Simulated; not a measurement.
## BN (P6_3/mmc): ε∞ along the axis against volume, fitted and tested on a withheld row

The database entry behind the starting cell differs from later determinations by our own check (about 0.3 % short, minor phase), so it need not match the best structure at ambient conditions.

System: BN (P6_3/mmc), 2 B and 2 N in the cell. From the study “Phonons of BN (P6_3/mmc) against volume”.

Method: DFT PBE+D3(BJ), scalar-relativistic, plane waves, PAW; PAW set soft_1. Settings shared by all rows: cutoff 420 eV, 12×12×4 k-mesh. Only the zone centre was solved, so an instability at another wavevector cannot show here.

Each row is one cell with its response, relaxed at fixed volume as far as symmetry leaves anything free; energies are extrapolated to zero smearing, and E0 is that at rest; the axis is the Cartesian z axis of the cell; shape and atoms are relaxed in each cell where symmetry leaves them free.

Computed values, one withheld:

| volume (Å³/atom) | ε∞ along the axis |
| --- | --- |
| 8.0932 | 3.2831 |
| 8.2731 | 3.1414 |
| 8.4529 | 3.0156 |
| 8.6328 | 2.9027 |
| 8.8126 | 2.8011 |
| 8.9025 | 2.7543 |
| 8.9925 | 2.7092 |
| 9.1723 | 2.6258 |
| 9.3522 | ? |
| 9.532 | 2.4798 |

Q: Fit the rows given and predict the ε∞ along the axis at volume = 9.3522 Å³/atom.

**Law.** No simple law fixes how ε∞ follows the volume; over a few percent its logarithm is smooth, so a cubic in u = ln(V/8.9025) is fitted. In symbols, ln ε∞ = c0 + c1 u + c2 u² + c3 u³.

**Fit.** Least squares on 9 rows gives c0 = 1.01311, c1 = -1.64912, c2 = 1.81835 and c3 = -2.30246.

| volume (Å³/atom) | ln ε∞ | computed | fit | computed − fit |
| --- | --- | --- | --- | --- |
| 8.0932 | 1.1888 | 3.2831 | 3.28312 | -0.00002 |
| 8.2731 | 1.1447 | 3.1414 | 3.14154 | -0.00014 |
| 8.4529 | 1.1038 | 3.0156 | 3.01553 | 0.00007 |
| 8.6328 | 1.0656 | 2.9027 | 2.90267 | 0.00003 |
| 8.8126 | 1.0300 | 2.8011 | 2.80117 | -0.00007 |
| 8.9025 | 1.0132 | 2.7543 | 2.75415 | 0.00015 |
| 8.9925 | 0.9967 | 2.7092 | 2.70934 | -0.00014 |
| 9.1723 | 0.9654 | 2.6258 | 2.62593 | -0.00013 |
| 9.532 | 0.9082 | 2.4798 | 2.47983 | -0.00003 |

At u = 0 the slope d ln ε∞ / d ln V is -1.65, so ε∞ falls as the cell expands.

**Prediction.** At volume = 9.3522 Å³/atom, the fit gives ln ε∞ = 0.9360, so the law predicts 2.54972. The computed value is 2.5496, 0.00012 below the prediction (under 0.1 % of it). The row lies between fitted rows, so this is an interpolation.

Wall times in the study that this comes from, which may hold more runs than are used here (PBE+D3(BJ), BN, 4 atoms, k-mesh 12×12×4, cutoff 420 eV), all on 4 threads of Intel Xeon Platinum 8259CL at 2.50GHz (Skylake/Cascade Lake), shared host:

| run | runs | wall time |
| --- | --- | --- |
| cell relaxation | 11 | 2.1 to 5.3 s each |
| DFPT phonons and Raman tensors | 1 | 1.9 min |
| DFPT phonons | 9 | 12 to 27 s each |

[Hosts, paths, dates, database ids (printed as entryN), source tags and the programs' standing remarks are cut or masked in the printed files.]
